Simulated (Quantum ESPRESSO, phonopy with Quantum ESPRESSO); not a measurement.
# LiH (Fm-3m): a volume series of phonon spectra, part 7 of 8

Wanted: mode Grüneisen parameters of LiH and a free-energy fit over volumes.

Measurements to reproduce:
- heat capacity C_P per formula unit 28.1 J/mol/K and bulk modulus 33.7 GPa near room temperature (given in “High-Throughput Prediction of Finite-Temperature Properties using the Quasi-Harmonic Approximation”, 2016, arXiv:1603.06924)

Quantum ESPRESSO 7.5; DFT LDA, scalar-relativistic, plane waves, GBRV ultrasoft pseudopotentials.

So far. Step 13 (Ground state at this cell, V/V0 0.985): The run ends at a pressure of 0.62 GPa. Step 14 (Zone-centre response): The Born charges sum to zero within 0.0063 e; the rest is removed before use. Acoustic frequencies in this log differ from zero by the error of the sum rule, which ph.x does not impose.

The database entry behind the starting cell differs from later determinations by our own check (the deuteride, about 0.2 % short), so it need not match the best structure at ambient conditions.

### 16. Phonons, V/V0 0.985

This step: DFT LDA, scalar-relativistic, plane waves, GBRV ultrasoft pseudopotentials (phonopy with Quantum ESPRESSO 4.10.0 / 7.5).

The job ended after 13 min (8 threads of Arm Neoverse V1, shared host; 1.7 h of CPU time).

Phonopy, LO-TO term from ph.x's tensors. Phonon branches along the path, in cm⁻¹:

```tsv
point	branch 1	branch 2	branch 3	branch 4	branch 5	branch 6
Γ	0	0	0	662	662	1106
halfway	262	262	373	781	781	1091
X	341	341	459	872	872	1059
halfway	341	365	452	873	906	1046
U	338	418	431	873	974	1008
jump to K	338	418	431	873	974	1008
halfway	247	290	408	818	824	1094
Γ	0	0	0	662	662	1106
halfway	223	223	374	795	795	1112
L	305	305	546	849	849	1088
halfway	327	360	492	867	913	1051
W	379	409	409	926	972	972
halfway	360	365	445	901	906	1034
X	341	341	459	872	872	1059
```

The phonon branches as a text plot (rows in cm⁻¹):

```
   1090 |*********            ***********************
   1044 |         *******   **                       ***     ****
    998 |                ***                            ** **
    951 |                ***                           ******
    905 |              **   **                       ** *******
    858 |         **************               *********       **
    812 |       **              *           ***
    766 |    ***                 **        *
    719 |  **                      **    **
    673 |**                          ****
    626 |
    580 |
    534 |                                       ******
    487 |                   **                 *      **
    441 |       ************  **             **         ** ******
    394 |     **        ******  *           *          ******
    348 |          *********  ** **                  *****   ****
    302 |    *  ***         *****          *   *******
    255 |     **                *****        **
    209 |  ***                   **      ** *
    162 |  **                      **      *
    116 | *                          *  ***
     70 | *                          *  *
     23 |*                            **
         Γ           X  U|K            Γ         L        W     X
```

No mode is imaginary beyond numerical noise along the path. The highest zone-centre mode (no LO–TO term) moved by +2.3 % for a volume change of -1.5 %.

The time given is that of the 2 pw.x runs on displaced cells behind this step, not all of which are shown.

### 17. Self-consistent run, V/V0 1.03

A tight ground state at this cell gives the energy and pressure of this member.

This step: DFT LDA, scalar-relativistic, plane waves, GBRV ultrasoft pseudopotentials (Quantum ESPRESSO 7.5).

System of this step: LiH. It takes space group Fm-3m (No. 225, cubic). Conventional cell: a = 3.949 Å, b = 3.949 Å, c = 3.949 Å, α = 90.00°, β = 90.00°, γ = 90.00°. Nearest to Li lie 6 H at 1.97 Å. Nearest to H lie 6 Li at 1.97 Å. Farther neighbours are not listed.

File scf.in:

```
 &control
    calculation='scf',
    prefix='x',
    outdir='./tmp',
    pseudo_dir='./pseudo',
    tprnfor=.true.,
    tstress=.true.,
 /
 &system
    ibrav=0,
    nat=2,
    ntyp=2,
    ecutwfc=45.0,
    ecutrho=270.0,
    occupations='fixed',
    nbnd=4,
 /
 &electrons
    conv_thr=1.0d-12,
    mixing_beta=0.7,
    electron_maxstep=100,
 /
ATOMIC_SPECIES
 Li      6.9400  Li.upf
 H       1.0080  H.upf
CELL_PARAMETERS angstrom
     0.000000000    1.974458765    1.974458765
     1.974458765    0.000000000    1.974458765
     1.974458765    1.974458765    0.000000000
ATOMIC_POSITIONS crystal
 Li     0.000000000   0.000000000   0.000000000
 H      0.500000000   0.500000000   0.500000000
K_POINTS automatic
 12 12 12 0 0 0
```

Launch:

```bash
OMP_NUM_THREADS=1 mpirun -n 8 pw.x -nk 8 -in scf.in > scf.out
```

Log:

```text
[banner, memory and clock lines left out]
Program PWSCF v.7.5

     Message from routine setup:
     using ibrav=0 with symmetry is DISCOURAGED, use correct ibrav instead

     G-vector sticks info

     bravais-lattice index     =            0
     lattice parameter (alat)  =       5.2767  a.u.
     unit-cell volume          =     103.8893 (a.u.)^3
     number of atoms/cell      =            2
     number of atomic types    =            2
     number of electrons       =         4.00
[...]
atom    2 type  2   force =     0.00000000    0.00000000   -0.00000000

     Total force =     0.000000     Total SCF correction =     0.000000

     Computing stress (Cartesian axis) and pressure

          total   stress  (Ry/bohr**3)                   (kbar)     P=      -11.48
  -0.00007803  -0.00000000  -0.00000000          -11.48       -0.00       -0.00
  -0.00000000  -0.00007803  -0.00000000           -0.00      -11.48       -0.00
  -0.00000000  -0.00000000  -0.00007803           -0.00       -0.00      -11.48

     XML data file, charge density, pseudopotentials, collected wavefunctions
[key lines of the parts left out:]
!    total energy              =     -15.51343180 Ry
convergence has been achieved in  10 iterations
```

It took 1.2 s on 8 MPI ranks.

The run ends at a pressure of -1.15 GPa.

### 18. Zone-centre response

In a polar crystal the Born charges and ε∞ give the long-range dipole term that a finite supercell misses.

File ph.in:

```
phonons
 &inputph
    prefix='x',
    outdir='./tmp',
    fildyn='x.dyn',
    tr2_ph=1.0d-18,
    epsil=.true.,
 /
0.000000000 0.000000000 0.000000000
```

scf.in is that of step 17.

Launch:

```bash
OMP_NUM_THREADS=1 mpirun -n 8 ph.x -nk 8 -in ph.in > ph.out
```

Log:

```text
[banner, memory and clock lines left out]
Program PHONON v.7.5

     ./tmp/x.save/

     IMPORTANT: XC functional enforced from input :
     Exchange-correlation= PZ
                           (   1   1   0   0   0   0   0)
     Any further DFT definition will be discarded
     Please, verify this is what you really want

     G-vector sticks info

     Reading collected, re-writing distributed wavefunctions in ./tmp/

     Number and degeneracy of irreps per q-point
       N         xq(1)         xq(2)         xq(3)   N irreps
[...]
freq (    1) =      -0.733346 [THz] =     -24.461797 [cm-1]
     freq (    2) =      -0.733346 [THz] =     -24.461797 [cm-1]
     freq (    3) =      -0.733346 [THz] =     -24.461797 [cm-1]
     freq (    4) =      18.563406 [THz] =     619.208557 [cm-1]
     freq (    5) =      18.563406 [THz] =     619.208557 [cm-1]
     freq (    6) =      18.563406 [THz] =     619.208557 [cm-1]
 **************************************************************************

     Mode symmetry, O_h (m-3m)  point group:

     freq (   1-   3) =        -24.5  [cm-1]   --> T_1u G_15  G_4- I
     freq (   4-   6) =        619.2  [cm-1]   --> T_1u G_15  G_4- I
```

Elapsed: 6 s, on 8 MPI ranks.

ε∞:

```
4.94 0.00 0.00
0.00 4.94 0.00
0.00 0.00 4.94
```

The Born charges sum to zero within 0.0061 e; the rest is removed before use. Acoustic frequencies in this log differ from zero by the error of the sum rule, which ph.x does not impose.

### 19. Forces on a displaced cell

One atom (for the harmonic constants) or a pair of atoms (for the cubic ones) is moved by a few hundredths of an ångström; the forces on all atoms give a column of force constants. The threshold is tight because the forces are small.

System of this step: LiH. The cell holds 128 atoms: 64 Li and 64 H. Its edges and angles: a = 11.169 Å, b = 11.169 Å, c = 11.169 Å, α = 60.0°, β = 60.0°, γ = 60.0°. It derives from LiH, repeated 4×4×4.

File disp-00001.in:

```
 &control
    calculation='scf',
    prefix='x',
    outdir='./tmp',
    pseudo_dir='./pseudo',
    tprnfor=.true.,
    disk_io='none',
 /
 &system
    ibrav=0,
    nat=128,
    ntyp=2,
    ecutwfc=45.0,
    ecutrho=270.0,
    occupations='fixed',
    nbnd=130,
 /
 &electrons
    conv_thr=1.0d-11,
    mixing_beta=0.7,
    electron_maxstep=100,
 /
ATOMIC_SPECIES
 Li      6.9400  Li.upf
 H       1.0080  H.upf
CELL_PARAMETERS angstrom
     0.000000000    7.897835058    7.897835058
     7.897835058    0.000000000    7.897835058
     7.897835058    7.897835058    0.000000000
ATOMIC_POSITIONS crystal
 Li     0.001790634   0.000000000   0.000000000
 Li     0.250000000   0.000000000   0.000000000
 Li     0.500000000   0.000000000   0.000000000
 Li     0.750000000   0.000000000   0.000000000
 Li     0.000000000   0.250000000   0.000000000
 Li     0.250000000   0.250000000   0.000000000
 Li     0.500000000   0.250000000   0.000000000
 Li     0.750000000   0.250000000   0.000000000
 Li     0.000000000   0.500000000   0.000000000
 Li     0.250000000   0.500000000   0.000000000
 Li     0.500000000   0.500000000   0.000000000
 Li     0.750000000   0.500000000   0.000000000
 Li     0.000000000   0.750000000   0.000000000
 Li     0.250000000   0.750000000   0.000000000
 Li     0.500000000   0.750000000   0.000000000
 Li     0.750000000   0.750000000   0.000000000
 Li     0.000000000   0.000000000   0.250000000
 Li     0.250000000   0.000000000   0.250000000
 Li     0.500000000   0.000000000   0.250000000
 Li     0.750000000   0.000000000   0.250000000
 Li     0.000000000   0.250000000   0.250000000
 Li     0.250000000   0.250000000   0.250000000
 Li     0.500000000   0.250000000   0.250000000
 Li     0.750000000   0.250000000   0.250000000
 Li     0.000000000   0.500000000   0.250000000
 Li     0.250000000   0.500000000   0.250000000
 Li     0.500000000   0.500000000   0.250000000
 Li     0.750000000   0.500000000   0.250000000
 Li     0.000000000   0.750000000   0.250000000
 Li     0.250000000   0.750000000   0.250000000
[... 92 atom lines left out ...]
 H      0.625000000   0.625000000   0.875000000
 H      0.875000000   0.625000000   0.875000000
 H      0.125000000   0.875000000   0.875000000
 H      0.375000000   0.875000000   0.875000000
 H      0.625000000   0.875000000   0.875000000
 H      0.875000000   0.875000000   0.875000000
K_POINTS automatic
 2 2 2 0 0 0
```

Launch:

```bash
OMP_NUM_THREADS=1 mpirun -n 4 pw.x -nk 4 -in disp-00001.in > disp-00001.out
```

Log:

```text
[banner, memory and clock lines left out]
Program PWSCF v.7.5

     Message from routine setup:
     using ibrav=0 with symmetry is DISCOURAGED, use correct ibrav instead

     G-vector sticks info

     bravais-lattice index     =            0
     lattice parameter (alat)  =      21.1068  a.u.
     unit-cell volume          =    6648.9149 (a.u.)^3
     number of atoms/cell      =          128
     number of atomic types    =            2
     number of electrons       =       256.00
[...]
atom    1 type  1   force =    -0.00000000   -0.00187733   -0.00187733
     atom    2 type  1   force =     0.00000000    0.00035201    0.00035201
     atom    3 type  1   force =     0.00000000    0.00003352    0.00003352
[...]
atom  127 type  2   force =    -0.00000005   -0.00001909   -0.00001909
     atom  128 type  2   force =    -0.00005750   -0.00002354   -0.00002354

     Total force =     0.002959     Total SCF correction =     0.000002
     Message from routine punch:
     Nothing written, as per user request (disk_io='none')
[key lines of the parts left out:]
!    total energy              =    -992.85849304 Ry
convergence has been achieved in  15 iterations
```

Wall time 16 min (4 MPI ranks).

### 20. Lattice dynamics at this volume, V/V0 1.03

This step: DFT LDA, scalar-relativistic, plane waves, GBRV ultrasoft pseudopotentials (phonopy with Quantum ESPRESSO 4.10.0 / 7.5).

Elapsed: 16 min, on 8 threads.

No mode is imaginary beyond numerical noise along the path. The highest zone-centre mode (no LO–TO term) moved by -4.4 % for a volume change of +3.0 %.

The time given is that of the 2 pw.x runs on displaced cells behind this step, not all of which are shown.

### 21. Ground state at this cell, V/V0 0.97

A tight ground state at this cell gives the energy and pressure of this member.

This step: DFT LDA, scalar-relativistic, plane waves, GBRV ultrasoft pseudopotentials (Quantum ESPRESSO 7.5).

System of this step: LiH. It takes space group Fm-3m (No. 225, cubic). Conventional cell: a = 3.871 Å, b = 3.871 Å, c = 3.871 Å, α = 90.00°, β = 90.00°, γ = 90.00°. Li has 6 H at 1.94 Å nearest. Nearest to H lie 6 Li at 1.94 Å. Farther neighbours are not listed.

Changes to scf.in since step 18:

```diff
@@ -26,5 +26,5 @@
 CELL_PARAMETERS angstrom
-     0.000000000    1.974458765    1.974458765
-     1.974458765    0.000000000    1.974458765
-     1.974458765    1.974458765    0.000000000
+     0.000000000    1.935350243    1.935350243
+     1.935350243    0.000000000    1.935350243
+     1.935350243    1.935350243    0.000000000
 ATOMIC_POSITIONS crystal
```

Launch:

```bash
OMP_NUM_THREADS=1 mpirun -n 8 pw.x -nk 8 -in scf.in > scf.out
```

Log:

```text
[banner, memory and clock lines left out]
Program PWSCF v.7.5

     Message from routine setup:
     using ibrav=0 with symmetry is DISCOURAGED, use correct ibrav instead

     G-vector sticks info

     bravais-lattice index     =            0
     lattice parameter (alat)  =       5.1722  a.u.
     unit-cell volume          =      97.8375 (a.u.)^3
     number of atoms/cell      =            2
     number of atomic types    =            2
     number of electrons       =         4.00
[...]
atom    2 type  2   force =     0.00000000    0.00000000    0.00000000

     Total force =     0.000000     Total SCF correction =     0.000000

     Computing stress (Cartesian axis) and pressure

          total   stress  (Ry/bohr**3)                   (kbar)     P=       12.97
   0.00008816  -0.00000000  -0.00000000           12.97       -0.00       -0.00
  -0.00000000   0.00008816  -0.00000000           -0.00       12.97       -0.00
  -0.00000000  -0.00000000   0.00008816           -0.00       -0.00       12.97

     XML data file, charge density, pseudopotentials, collected wavefunctions
[key lines of the parts left out:]
!    total energy              =     -15.51341859 Ry
convergence has been achieved in   9 iterations
```

Run time: 1.2 s. Hardware: 8 MPI ranks.

The run ends at a pressure of 1.30 GPa.

### 22. Zone-centre response

In a polar crystal the Born charges and ε∞ give the long-range dipole term that a finite supercell misses.

ph.in is that of step 18.

scf.in is that of step 21.

Launch:

```bash
OMP_NUM_THREADS=1 mpirun -n 8 ph.x -nk 8 -in ph.in > ph.out
```

Log:

```text
[banner, memory and clock lines left out]
Program PHONON v.7.5

     ./tmp/x.save/

     IMPORTANT: XC functional enforced from input :
     Exchange-correlation= PZ
                           (   1   1   0   0   0   0   0)
     Any further DFT definition will be discarded
     Please, verify this is what you really want

     G-vector sticks info

     Reading collected, re-writing distributed wavefunctions in ./tmp/

     Number and degeneracy of irreps per q-point
       N         xq(1)         xq(2)         xq(3)   N irreps
[...]
freq (    1) =      -0.433676 [THz] =     -14.465865 [cm-1]
     freq (    2) =      -0.433676 [THz] =     -14.465865 [cm-1]
     freq (    3) =      -0.433676 [THz] =     -14.465865 [cm-1]
     freq (    4) =      20.332122 [THz] =     678.206583 [cm-1]
     freq (    5) =      20.332122 [THz] =     678.206583 [cm-1]
     freq (    6) =      20.332122 [THz] =     678.206583 [cm-1]
 **************************************************************************

     Mode symmetry, O_h (m-3m)  point group:

     freq (   1-   3) =        -14.5  [cm-1]   --> T_1u G_15  G_4- I
     freq (   4-   6) =        678.2  [cm-1]   --> T_1u G_15  G_4- I
```

Run time: 5.9 s. Hardware: 8 MPI ranks.

The Born charges sum to zero within 0.0064 e; the rest is removed before use. Acoustic frequencies in this log differ from zero by the error of the sum rule, which ph.x does not impose.

### 23. Forces on a displaced cell

One atom (for the harmonic constants) or a pair of atoms (for the cubic ones) is moved by a few hundredths of an ångström; the forces on all atoms give a column of force constants. The threshold is tight because the forces are small.

System of this step: LiH. The cell holds 128 atoms: 64 Li and 64 H. Cell: a = 10.948 Å, b = 10.948 Å, c = 10.948 Å, α = 60.0°, β = 60.0°, γ = 60.0°. It derives from LiH, repeated 4×4×4.

Changes to disp-00001.in since step 19:

```diff
@@ -26,7 +26,7 @@
 CELL_PARAMETERS angstrom
-     0.000000000    7.897835058    7.897835058
-     7.897835058    0.000000000    7.897835058
-     7.897835058    7.897835058    0.000000000
+     0.000000000    7.741400972    7.741400972
+     7.741400972    0.000000000    7.741400972
+     7.741400972    7.741400972    0.000000000
 ATOMIC_POSITIONS crystal
- Li     0.001790634   0.000000000   0.000000000
+ Li     0.001826819   0.000000000   0.000000000
  Li     0.250000000   0.000000000   0.000000000
```

Launch:

```bash
OMP_NUM_THREADS=1 mpirun -n 4 pw.x -nk 4 -in disp-00001.in > disp-00001.out
```

Log:

```text
[banner, memory and clock lines left out]
Program PWSCF v.7.5

     Message from routine setup:
     using ibrav=0 with symmetry is DISCOURAGED, use correct ibrav instead

     G-vector sticks info

     bravais-lattice index     =            0
     lattice parameter (alat)  =      20.6887  a.u.
     unit-cell volume          =    6261.5995 (a.u.)^3
     number of atoms/cell      =          128
     number of atomic types    =            2
     number of electrons       =       256.00
[...]
atom    1 type  1   force =     0.00000000   -0.00213941   -0.00213941
     atom    2 type  1   force =     0.00000000    0.00038700    0.00038700
     atom    3 type  1   force =     0.00000000    0.00003372    0.00003372
[...]
atom  127 type  2   force =    -0.00000000   -0.00001916   -0.00001916
     atom  128 type  2   force =    -0.00005768   -0.00002387   -0.00002387

     Total force =     0.003345     Total SCF correction =     0.000002
     Message from routine punch:
     Nothing written, as per user request (disk_io='none')
[key lines of the parts left out:]
!    total energy              =    -992.85726612 Ry
convergence has been achieved in  13 iterations
```

The job ended after 12 min (4 MPI ranks).

A gap read on the k-mesh alone can miss the band edges.

### 24. Phonons, V/V0 0.97

This step: DFT LDA, scalar-relativistic, plane waves, GBRV ultrasoft pseudopotentials (phonopy with Quantum ESPRESSO 4.10.0 / 7.5).

It took 14 min on 8 threads; 1.8 h of CPU time.

Phonopy, LO-TO term from ph.x's tensors. Phonon branches along the path, in cm⁻¹:

```tsv
point	branch 1	branch 2	branch 3	branch 4	branch 5	branch 6
Γ	0	0	0	677	677	1117
halfway	264	264	381	795	795	1102
X	346	346	468	885	885	1071
halfway	346	370	461	887	919	1059
U	344	424	438	887	987	1020
jump to K	344	424	438	887	987	1020
halfway	253	293	414	833	839	1106
Γ	0	0	0	677	677	1117
halfway	227	227	379	811	811	1123
L	311	311	553	864	864	1100
halfway	333	366	499	881	926	1063
W	385	416	416	940	985	985
halfway	366	370	454	915	920	1047
X	346	346	468	885	885	1071
```

The phonon branches as a text plot (rows in cm⁻¹):

```
   1101 |*********            ************************
   1054 |         ********  **                        **     ****
   1007 |                 **                            *****
    961 |                * *                           ******
    914 |             ***   **                       *****  ****
    867 |         **************               ********         *
    820 |       **              ***         ***
    773 |    ***                 **        *
    726 |  **                      **    **
    679 |**                          ****
    633 |
    586 |
    539 |                                       ******
    492 |                   **                 *      **
    445 |       ************  **             **         ** ******
    398 |     **        ** ***  *           *          ******
    352 |          *********  ** **                  ****    ****
    305 |    *  ***         *****          *   *******
    258 |     **                *****        **
    211 |  ***                   **      ** *
    164 |  **                      **      *
    117 | *                          *  ***
     70 | *                          *  *
     24 |*                            **
         Γ           X  U|K            Γ         L        W     X
```

No mode is imaginary beyond numerical noise along the path. The highest zone-centre mode (no LO–TO term) moved by +4.6 % for a volume change of -3.0 %.

The time given is that of the 2 pw.x runs on displaced cells behind this step, not all of which are shown.

[end of part 7 of 8]

[Logs are printed without paths, hosts, clocks, repeated set-up lines and the standing remarks that a program may print on its own settings, such as how far it seeks lower states.]

[Hosts, paths, dates, database ids (printed as entryN), source tags and the programs' standing remarks are cut or masked in the printed files.]

[A step with changed settings may run another functional than the one named; its input shows which.]

[Pressures of single members of a volume series are the stress at the run's cutoff; with an incomplete basis they can lie off −dE/dV of the same runs, and they are not shown converged.]
